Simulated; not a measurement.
# Angle-resolved view of trilayer T-PtSe2

How far below the vacuum do the levels of trilayer T-PtSe2 lie, and where along the normal do they sit?

Main program and level: unnamed code; DFT, PBEsol, plane-wave PAW, default files, scalar-relativistic, in the first sound run; inputs show where later runs differ.

The database entry behind the starting cell has ideal inner coordinates that were not refined, so it need not match the best structure at ambient conditions.

### 1. Starting point

It takes space group P-3m1 (No. 164, trigonal). The conventional cell has a = 3.724 Å, b = 3.724 Å, c = 5.062 Å, α = 90.00°, β = 90.00°, γ = 120.00°. Pt has 6 Se at 2.49 Å nearest. Se has 3 Pt at 2.49 Å nearest. Farther neighbours and most contacts between anions are not listed.

### 2. The crystal that the slab is cut from

The crystal itself, as given and without relaxation, is the reference for what the surface changes.

The input, input.yaml:

```yaml
crystal:
  lattice:
    - [3.724, 0.0, 0.0]
    - [-1.862, 3.2250786037, 0.0]
    - [0.0, 0.0, 5.062]
  atoms:
    - { symbol: Pt, position: [0.0, 0.0, 0.0] }
    - { symbol: Se, position: [0.6666666667, 0.3333333333, 0.75] }
    - { symbol: Se, position: [0.3333333333, 0.6666666667, 0.25] }
kpoints:
  mp_grid: { grid: [12, 12, 6] }
scf:
  occupations: { method: fermi_dirac, width: 0.02 }
  n_extra_bands: 12
hamiltonian:
  xc: pbesol
  pseudopotentials: { kind: paw }
output:
  forces: true
  stress: true
  efg: { contact_densities: true }
  dos:
    projected: true
    de: 0.05
    e_range: [-30, 12]
    nscf_kmesh: { grid: [12, 12, 8] }
```

Launch:

```
dft run input.yaml --threads 4 --pin off --max-ram 12288MiB --backend cpu --events-out ev --progress --plain --runs-dir out
```

Numbers of over 12 decimals in the logs are rounded to 6 here.

Output:

```text
scf.n_extra_bands = 12 over 25 filled bands (N_el = 50.0): the run solves 37 bands
Pt: output.efg is read without spin–orbit coupling, which moves field gradients at and beside such atoms by some per cent and up to a factor of two; PAW files take it under magnetization.noncollinear and magnetization.spin_orbit
Engine: dft, aarch64-unknown-linux-gnu
Pseudopotentials: kind: paw
Pseudopotential: Pt, paw, valence charge 18, recommended cutoff 420 eV (normal), Pt.paw
Pseudopotential: Se, paw, valence charge 16, recommended cutoff 420 eV (normal), Se.paw
Functional definition: PBEsol
  exchange = pbesol_x
  correlation = pbesol_c
Crystal: 3 atoms, lattice volume = 60.796 Å³
Basis set: ecut = 420 eV, 1205 PW (Γ), exchange–correlation on 50×50×72 points (8 copies of the dense FFT grid, shifted against one another)
Bands: 37, of which v1, the nominal top of the filled ones, is band 25 counted from 1 (24 counted from 0)
Symmetry: 12 space group operations
Space group: P-3m1 (ITA 164), of the structure as read, at distance tolerance 3.9e-5 Å
k-points: 100 of 864
Non-local potential: Pt, projectors of the file, l = 0: 3, l = 1: 2, l = 2: 2, l = 3: 1
Non-local potential: Se, projectors of the file, l = 0: 2, l = 1: 2, l = 2: 3, l = 3: 1
PAW form: soft (Blöchl's): semilocal exchange-correlation on the pseudo side does not see the compensation charge
PAW frozen core: Pt, regenerated for the run's functional, and the local potential with it (the file was generated under x = pbe(κ = 0.804, μ = 0.219515), c = pbe(β = 0.066725))
PAW frozen core: Se, regenerated for the run's functional, and the local potential with it (the file was generated under x = pbe(κ = 0.804, μ = 0.219515), c = pbe(β = 0.066725))
PAW one-centre angular grid: Pt, 590 points (default); XC on 64 Gauss nodes
PAW one-centre angular grid: Se, 590 points (default); XC on 64 Gauss nodes
Initial density: superposition of atomic densities (neutral atoms: chi_scale 0, normalization atom), corrected by the library's trained network
Initial wavefunctions: pseudopotential atomic-orbital guess
Functional: x = pbesol(κ = 0.804, μ = 0.123457), c = pbesol(β = 0.046)
SCF iter   1: F=—  HF=-23233.451145 eV  |F-HF|=—  |Δ(HF+E_count)|=         —  Δρ=3.46e-3  dr2=6.73e-3  ethr=1.77e-3  ⟨swp⟩=6.0  Hψ=15777  notcnv=0  defer=23
preconditioner: auto → LDOS  [metal: Δε(μ)=0.047 eV  Ē_g=14.372 eV  σ=0.020 eV  W_gap=0.43  n_scr=22 (ndim 8)  ℏωp=22.3 eV  f_vac=0.035  D(μ)=0.88/eV (n_scr^D=2)  β→1.0]
SCF iter   2: F=—  HF=-23233.452028 eV  |F-HF|=—  |Δ(HF+E_count)|=   8.83e-4  Δρ=1.99e-3  dr2=3.01e-3  ethr=1.35e-5  ⟨swp⟩=2.0  Hψ=7588  notcnv=0  defer=512
SCF iter   3: F=—  HF=-23233.450528 eV  |F-HF|=—  |Δ(HF+E_count)|=   1.50e-3  Δρ=3.33e-4  dr2=9.20e-5  ethr=6.02e-6  ⟨swp⟩=2.0  Hψ=6276  notcnv=0  defer=512
SCF iter   4: F=—  HF=-23233.450511 eV  |F-HF|=—  |Δ(HF+E_count)|=   1.68e-5  Δρ=8.82e-5  dr2=4.95e-6  ethr=1.84e-7  ⟨swp⟩=3.0  Hψ=5375  notcnv=0  defer=512
SCF iter   5: F=—  HF=-23233.450513 eV  |F-HF|=—  |Δ(HF+E_count)|=   1.78e-6  Δρ=1.73e-5  dr2=1.45e-7  ethr=9.90e-9  ⟨swp⟩=2.0  Hψ=4277  notcnv=0  defer=512
SCF iter   6: F=-23233.450513 eV  HF=-23233.450513 eV  |F-HF|=1.60e-10  |Δ(HF+E_count)|=   1.25e-7  Δρ=5.08e-6  dr2=1.89e-8  ethr=2.00e-10  ⟨swp⟩=8.3  Hψ=18023  notcnv=0
SCF 1 converged in 6 iterations: F = -23233.450513 eV  dr2 = 1.89e-8
  greatest PAW one-centre occupation: 1.000 electrons in one spin orbital (limit 2), on the Pt atom at site 0 (counted from 0), in its partial waves of l = 0
NSCF: frozen V_eff on 131 k-points
SCF converged after 6 iterations
Free energy (F): -23233.450513 eV
Harris-Foulkes:  -23233.450513 eV  (|F-HF|=1.60e-10)
Internal energy: -23233.449275 eV  (E = F + TS)
E sigma→0 (E₀):  -23233.449894 eV
Entropy (-TS):   -0.001238 eV (-0.413 meV/atom)
Fermi energy:    13.219140 eV
--- Per-component energies (eV) ---
  E_band       = -966.402660
  E_kinetic    = 875.705966
  E_local      = -6799.617634  (includes V_loc(G=0)·N_el)
  E_nonlocal   = -980.919429
  E_hartree    = 3148.279755
  E_xc         = -467.708375
  E_vxc        = -499.575395  (∫ρ·V_xc dr)
  E_paw        = -13053.557075  (= ΣΔE_a)
  E_vpaw       = 141.442088  (= ΣTr[D̂ρ^β])
  E_aug_tail   = -0.001001  (compensation charges beyond the density's cutoff)
  E_ewald      = -5957.935364
  E_core_change = 2.303882  (= ΣΔE_core)
  E_smearing   = -0.001238  (= −TS)
  E_closure    = -0.000000  (closes the sum)
  Σ components = -23233.450513   (vs F -23233.450513, Δ=0.00e0)
--- Forces (eV/Å), atoms counted from 1 ---
  atom   1  Pt     0.00000000    -0.00000000     0.00000000
  atom   2  Se     0.00000000     0.00000000    -0.30287077
  atom   3  Se    -0.00000000     0.00000000     0.30287077
  max |Σ_I F_I| component: 1.16e-18 eV/Å
--- Stress (GPa, compression-positive) ---
        2.628165      -0.000000      -0.000000
        0.000000       2.628165       0.000000
       -0.000000       0.000000       1.144803
  P = ⅓ Tr σ = 2.1337 GPa (21.337 kbar)
--- PAW observables at the nuclei: V_zz in 10²¹ V/m², potentials from the cell's mean, atoms counted from 1 ---
  atom   1  Pt V_zz =    +9.027499   η = 0.0000   by run symmetry: allowed
            electrostatic potential = -16114.410528 V   contact ρ = 12069400.148928 e/Å³
  atom   2  Se V_zz =    -5.024186   η = 0.0000   by run symmetry: allowed
            electrostatic potential = -4714.705005 V   contact ρ = 262409.394613 e/Å³
  atom   3  Se V_zz =    -5.024186   η = 0.0000   by run symmetry: allowed
            electrostatic potential = -4714.705005 V   contact ρ = 262409.394613 e/Å³
--- Band table (eV; the first three rows and the last of 100) ---
  k-point 0: bands = [... 21 lower, 10.5849, 12.1030, 12.1030, 13.5809, 14.6315, 14.6315, 16.6642, 17.2620, ... 8 higher]
  k-point 1: bands = [... 21 lower, 10.5597, 11.9805, 11.9805, 12.9372, 14.8420, 14.8420, 16.8799, 17.9091, ... 8 higher]
  k-point 2: bands = [... 21 lower, 10.4175, 11.7653, 11.7653, 11.8835, 15.2632, 15.2632, 17.4647, 18.9515, ... 8 higher]
  k-point 99: bands = [... 21 lower, 8.9445, 9.4888, 10.6527, 10.6527, 15.1735, 15.1735, 19.6958, 20.3827, ... 8 higher]
```

The job ended after 6.6 s (4 threads of Arm Neoverse V2, shared host; peak memory 0.59 GiB).

Numbers from this step:

```yaml
free_energy: -23233.4505 eV
energy_at_zero_smearing: -23233.4499 eV
smearing_term_ts: 0.001238 eV
fermi_energy: 13.22 eV
symmetry_operations: 12
pressure: 2.134 GPa
zero_of_energy: Fermi level
share_of_occupied_states_in_no_projected_shell: 0.0093 of the occupied states in the window
dos_at_the_fermi_level: 0.2828 states/eV/cell
```

This run's widths, added to any smearing of the DOS itself: Gaussian 0.45 eV, Lorentzian 0.2 eV plus 0.08 an eV of depth. Intensity against binding energy, zero at the Fermi level; values in % of the maximum within 13 eV:

```tsv
binding energy (eV)	21.2 eV	150 eV	1486.7 eV	2984.3 eV	9251.7 eV
-1	2.06	2.50	1.91	1.86	1.91
0	7.25	9.12	5.91	5.51	5.44
1	29.0	35.8	23.0	21.3	20.6
2	67.1	77.8	57.0	54.1	52.7
3	79.2	83.9	75.3	74.1	73.8
4	75.4	75.4	75.2	75.1	74.8
5	77.9	83.6	75.5	74.6	75.0
6	84.3	92.1	79.3	77.8	77.8
7	47.7	55.4	43.3	42.0	43.0
8	11.1	14.0	10.5	10.3	11.0
9	3.92	6.15	4.31	4.32	5.01
10	2.14	5.15	3.10	3.21	4.24
11	1.38	6.58	3.33	3.57	5.43
12	-	13.0	5.72	6.32	10.7
13	-	42.4	17.6	19.7	34.8
14	-	70.6	28.8	32.5	58.1
15	-	34.3	13.8	15.6	28.6
16	-	12.9	5.28	5.97	10.8
17	-	5.49	2.33	2.61	4.58
```

Recipe: projected DOS times atomic cross section and asymmetry factor (linear light, 54.7° from the polarisation), occupied states only, Fermi edge at 300 K, a Lorentzian width of 0.2 eV growing by 0.08 eV per eV of binding energy, and a resolution of 0.45 eV. Curves are cut 10 eV under the photon energy, above any shell that the free atom's threshold puts out of reach, or at the lower edge of the window: 11.2 eV at 21.2 eV, 17.2 eV at 150 eV, 17.2 eV at 1486.7 eV, 17.2 eV at 2984.3 eV and 17.2 eV at 9251.7 eV. Matrix elements of the solid and inelastic losses aren't modelled, nor non-dipole terms, which matter above 3 keV.

How the area divides among the shells (%):

```tsv
shell	21.2 eV	150 eV	1486.7 eV	2984.3 eV	9251.7 eV
Pt 6s	0.1	0.9	0.7	1.0	2.5
Pt 5d	64.1	37.5	65.6	67.0	58.2
Se 4s	0.0	27.9	13.7	15.8	26.8
Se 4p	35.7	33.7	19.9	16.1	12.3
```

Cross sections used, in Mb an electron:

```tsv
shell	21.2 eV	150 eV	1486.7 eV	2984.3 eV	9251.7 eV
Pt 6s	0.067	0.0059	2.6e-4	8.4e-5	1.1e-5
Pt 5d	3.6	0.023	0.0022	5.1e-4	2.2e-5
Se 4s	-	0.040	0.0011	2.8e-4	2.4e-5
Se 4p	2.0	0.021	6.9e-4	1.3e-4	4.9e-6
```

The DOS rests on a finite mesh, so a small value at the Fermi level is uncertain. At the Fermi level the DOS is 0.28 states/eV a cell, and on the broadened curves Se 4p holds 70 % of the total there.

### 3. Relaxation

System of this step: PtSe2. The cell holds 9 atoms: 6 Se and 3 Pt. Cell: a = 3.724 Å, b = 3.724 Å, c = 27.655 Å, α = 90.0°, β = 90.0°, γ = 120.0°. It derives from PtSe2. How the cell was made: sheets cut from a layered crystal; 3 sheets. Regions: L1, 1 atom (1 Se); L2, 1 atom (1 Pt); L3, 1 atom (1 Se); mid, 3 atoms (2 Se and 1 Pt); rest, 3 atoms (2 Se and 1 Pt). Vacuum lies along c.

Levels and vacuum steps follow bond lengths, so the atoms are relaxed first. A dispersion term is on, which sets the spacing of the sheets.

The input, input.yaml:

```yaml
crystal:
  lattice:
    - [3.724, 0.0, 0.0]
    - [-1.862, 3.225078604, 0.0]
    - [0.0, 0.0, 27.655]
  atoms:
    - { symbol: Se, position: [0.333333333, 0.666666667, 0.728801302] }
    - { symbol: Pt, position: [0.0, 0.0, 0.683041041] }
    - { symbol: Se, position: [0.666666667, 0.333333333, 0.637280781] }
    - { symbol: Se, position: [0.333333333, 0.666666667, 0.54576026] }
    - { symbol: Pt, position: [0.0, 0.0, 0.5] }
    - { symbol: Se, position: [0.666666667, 0.333333333, 0.45423974] }
    - { symbol: Se, position: [0.333333333, 0.666666667, 0.362719219] }
    - { symbol: Pt, position: [0.0, 0.0, 0.316958959] }
    - { symbol: Se, position: [0.666666667, 0.333333333, 0.271198698] }
kpoints:
  mp_grid: { grid: [6, 6, 1] }
scf:
  occupations: { method: fermi_dirac, width: 0.02 }
  n_extra_bands: 9
hamiltonian:
  xc: pbesol
  pseudopotentials: { kind: paw }
  dispersion: d3bj
output:
  forces: true
  write_potential: true
  volumetric_format: []
relax:
  f_tol: 0.03
  max_steps: 45
```

Output:

```text
[...]
Crystal: 9 atoms, lattice volume = 332.142 Å³
Basis set: ecut = 420 eV, 6537 PW (Γ), exchange–correlation on 50×50×384 points (8 copies of the dense FFT grid, shifted against one another)
Bands: 84, of which v1, the nominal top of the filled ones, is band 75 counted from 1 (74 counted from 0)
Symmetry: 12 space group operations
[...]
k-points: 7 of 36
[...]
SCF iter   1: F=—  HF=-69703.457213 eV  |F-HF|=—  |Δ(HF+E_count)|=         —  Δρ=2.99e-3  dr2=3.94e-2  ethr=1.77e-3  ⟨swp⟩=8.1  Hψ=2313  notcnv=0
[...]
SCF iter   6: F=-69703.447948 eV  HF=-69703.447943 eV  |F-HF|=4.71e-6  |Δ(HF+E_count)|=   2.18e-5  Δρ=5.11e-5  dr2=1.22e-5  ethr=1.50e-8  ⟨swp⟩=12.1  Hψ=5874  notcnv=0
SCF 1 converged in 6 iterations: F = -69703.447948 eV  dr2 = 1.22e-5
[...]
relax step   1: F+E_penalty+E_count = -69703.44794819 eV  Δ(F+E_penalty+E_count) = +0.000e0 eV  max|allowed force component| = 3.014e-1 eV/Å  Δτ_max = 0.0000 Å  (6 SCF iters, dr2 threshold 2.25e-5 eV, accepted)
[...]
iter 1 solved again at ethr=2.04e-4 eV; its pass at ethr=3.10e-3 eV (dr2=3.05e-1 eV) is discarded
[...]
SCF iter   7: F=-69703.533673 eV  HF=-69703.533673 eV  |F-HF|=5.70e-8  |Δ(HF+E_count)|=   3.44e-7  Δρ=8.45e-6  dr2=4.40e-7  ethr=3.79e-9  ⟨swp⟩=11.7  Hψ=5452  notcnv=0
SCF 2 converged in 7 iterations: F = -69703.533673 eV  dr2 = 4.40e-7
relax step   2: F+E_penalty+E_count = -69703.53367301 eV  Δ(F+E_penalty+E_count) = -8.572e-2 eV  max|allowed force component| = 2.785e-1 eV/Å  Δτ_max = 0.1938 Å  (7 SCF iters, dr2 threshold 5.68e-6 eV, accepted)
SCF iter   1: F=—  HF=-69703.637545 eV  |F-HF|=—  |Δ(HF+E_count)|=         —  Δρ=1.93e-2  dr2=2.84e-1  ethr=2.11e-3  ⟨swp⟩=5.6  Hψ=1488  notcnv=0
[...]
SCF iter   7: F=-69703.591832 eV  HF=-69703.591833 eV  |F-HF|=1.06e-6  |Δ(HF+E_count)|=   1.73e-7  Δρ=1.42e-5  dr2=2.66e-6  ethr=3.23e-9  ⟨swp⟩=11.9  Hψ=5504  notcnv=0
SCF 3 converged in 7 iterations: F = -69703.591832 eV  dr2 = 2.66e-6
[...]
relax step   3: F+E_penalty+E_count = -69703.59183214 eV  Δ(F+E_penalty+E_count) = -5.816e-2 eV  max|allowed force component| = 1.054e-1 eV/Å  Δτ_max = 0.1901 Å  (7 SCF iters, dr2 threshold 4.85e-6 eV, accepted)
[...]
relax step   4: F+E_penalty+E_count = -69703.59419977 eV  Δ(F+E_penalty+E_count) = -2.368e-3 eV  max|allowed force component| = 7.781e-3 eV/Å  Δτ_max = 0.0386 Å  (6 SCF iters, dr2 threshold 1.59e-6 eV, accepted)
[...]
SCF iter   3: F=-69703.594200 eV  HF=-69703.594200 eV  |F-HF|=1.06e-8  |Δ(HF+E_count)|=   1.02e-7  Δρ=7.33e-7  dr2=3.18e-9  ethr=6.67e-11  ⟨swp⟩=8.0  Hψ=4385  notcnv=0
SCF 5 converged in 3 iterations: F = -69703.594200 eV  dr2 = 3.18e-9
relax step   5: F+E_penalty+E_count = -69703.59419994 eV  Δ(F+E_penalty+E_count) = -1.708e-7 eV  max|allowed force component| = 7.762e-3 eV/Å  Δτ_max = 0.0000 Å  (3 SCF iters, accepted)
NSCF: frozen V_eff on 7 k-points
the band table was solved once a step of the walk had ended and its energy, with any forces and stress, was formed, with the checks that follow a solve (2721 applications of the Hamiltonian). They found nothing against the state; the energy, forces and stress were not computed again (output.eigenvalues in the input reference)
WARN: The output density's exchange-correlation potential varies sharply where the density is thin. Do not read a vacuum level from v_tot or v_xc, or from such a field of the output density. On a cell that repeats whose density bears no net charge and no dipole along the vacuum's axis use v_es (v_loc + v_h of the components); under efield.dipole_correction with no amplitude use v_es + v_field, which holds any externa [...]
SCF converged after 3 iterations
Free energy (F): -69703.594200 eV
[...]
Internal energy: -69703.590814 eV  (E = F + TS)
E sigma→0 (E₀):  -69703.592507 eV
Entropy (-TS):   -0.003386 eV (-0.376 meV/atom)
Fermi energy:    5.226776 eV
[...]
--- Forces (eV/Å), atoms counted from 1 ---
  atom   1  Se    -0.00000000    -0.00000000     0.00383454
  atom   2  Pt     0.00000000     0.00000000    -0.00571124
  atom   3  Se     0.00000000     0.00000000     0.00776180
  atom   4  Se    -0.00000000    -0.00000000     0.00086571
  atom   5  Pt     0.00000000     0.00000000     0.00000000
  atom   6  Se     0.00000000     0.00000000    -0.00086571
  atom   7  Se    -0.00000000    -0.00000000    -0.00776180
  atom   8  Pt     0.00000000    -0.00000000     0.00571124
  atom   9  Se     0.00000000     0.00000000    -0.00383454
  max |Σ_I F_I| component: 1.16e-18 eV/Å
--- Band table (eV; the first three rows and the last of 7) ---
  k-point 0: bands = [... 71 lower, 4.0326, 4.0326, 4.1571, 5.3256, 6.3554, 6.3554, 6.9767, 6.9767, ... 5 higher]
  k-point 1: bands = [... 71 lower, 3.8007, 4.0212, 4.2988, 4.9489, 5.9251, 5.9605, 5.9818, 6.6154, ... 5 higher]
  k-point 2: bands = [... 71 lower, 2.9793, 3.2882, 3.5238, 4.3021, 5.3041, 5.8583, 6.0123, 6.6557, ... 5 higher]
  k-point 6: bands = [... 71 lower, 2.9049, 2.9049, 3.2702, 3.2702, 5.2541, 5.2541, 6.1632, 6.1632, ... 5 higher]
--- Relaxed structure (5 steps of the walk, 5 accepted, 0 SCFs on fresh bases) ---
  F+E_penalty+E_count = -69703.59419994 eV   max|allowed force component| = 7.762e-3 eV/Å
  atoms:
    - { symbol: Se, position: [0.333333, 0.666667, 0.715964] }
    - { symbol: Pt, position: [-1.6996634839001052e-17, 0, 0.669187] }
    - { symbol: Se, position: [0.666667, 0.333333, 0.623641] }
    - { symbol: Se, position: [0.333333, 0.666667, 0.545705] }
    - { symbol: Pt, position: [0, 0, 0.5] }
    - { symbol: Se, position: [0.666667, 0.333333, 0.454295] }
    - { symbol: Se, position: [0.333333, 0.666667, 0.376359] }
    - { symbol: Pt, position: [1.6996634839000805e-17, 0, 0.330813] }
    - { symbol: Se, position: [0.666667, 0.333333, 0.284036] }
```

Wall time 11 s (4 threads); peak memory 1 GiB.

Relaxation path:

```tsv
step	energy less that of the first step (eV)	largest force component (eV/Å)
1	0.0000	0.3014
2	-0.0857	0.2785
3	-0.1439	0.1054
4	-0.1463	0.0078
5	-0.1463	0.0078
```

The run keeps the 12 symmetry operations that it works with, so distortions that break them were not tested.

The atoms that moved most (Å):

```tsv
atom	dx	dy	dz	length
Pt8	0.000	0.000	0.383	0.383
Pt2	0.000	0.000	-0.383	0.383
Se3	0.000	0.000	-0.377	0.377
Se7	0.000	0.000	0.377	0.377
Se9	0.000	0.000	0.355	0.355
Se1	0.000	0.000	-0.355	0.355
```

Numbers from this step:

```yaml
free_energy: -69703.5942 eV
energy_at_zero_smearing: -69703.5925 eV
smearing_term_ts: 0.003386 eV
fermi_energy: 5.227 eV
work_function_upper_face: 4.614 eV
work_function_lower_face: 4.614 eV
```

The relaxation ends 16 meV an atom lower, with a largest force component of 0.0078 eV/Å.

[end of part 1 of 3]

[Logs are printed without paths, hosts, clocks, repeated set-up lines and the standing remarks that a program may print on its own settings, such as how far it seeks lower states.]

[Hosts, paths, dates, database ids (printed as entryN), source tags and the programs' standing remarks are cut or masked in the printed files.]

[Maps of the electrostatic potential energy from the program leave out the sawtooth potential of an applied field or a dipole correction, so their vacuum need not be flat; work functions include it.]
